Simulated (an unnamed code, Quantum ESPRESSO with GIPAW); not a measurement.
# Reading a 13C spectrum of K2CO3

A crystal of composition K2CO3 (one database entry, not always the ambient form) has the 13C spectrum and parameters below, calculated by GIPAW (PBE; shifts against TMS, scatter of the reference line 1 ppm; spans on the shift scale).

Simulated spectrum, 13C MAS at 40 kHz, 9.4 T (100.7 MHz), lines broadened by 0.8 ppm; rigid lattice, with dipolar and J couplings left out: a single narrow line at 167.2 ppm.

| line | δ_iso (ppm) | relative area | span (ppm) | skew |
| --- | --- | --- | --- | --- |
| A | 167.2 | 1 | 64.1 | 1.00 |

What coordination and symmetry does each C site have?

A: skew ±1 point to an axis of order three or more.  The structure behind these values (space group P6_3/mmc; other structures could give like values):

| line | surroundings | neighbours | bonds (Å) | site symmetry |
| --- | --- | --- | --- | --- |
| A | CO3 | 3 | 1.298 | -6m2 |

Measured cost of this study's runs, whether or not they are used above (PBE, K2CO3, 12 atoms, k-mesh 3×3×3, cutoff 55 Ry), all on 4 MPI ranks of Arm Neoverse N1, shared host:

| program | run | wall time |
| --- | --- | --- |
| Quantum ESPRESSO's pw.x | SCF | 3.5 min |
| Quantum ESPRESSO's gipaw.x | NMR shieldings | 17 min |

Each time is that of one step. Some steps read the files of earlier runs, which need not all be listed here.

[Hosts, paths, dates, database ids (printed as entryN), source tags and the programs' standing remarks are cut or masked in the printed files.]

[This study's Quantum ESPRESSO runs used a patched development version (8.0dev).]
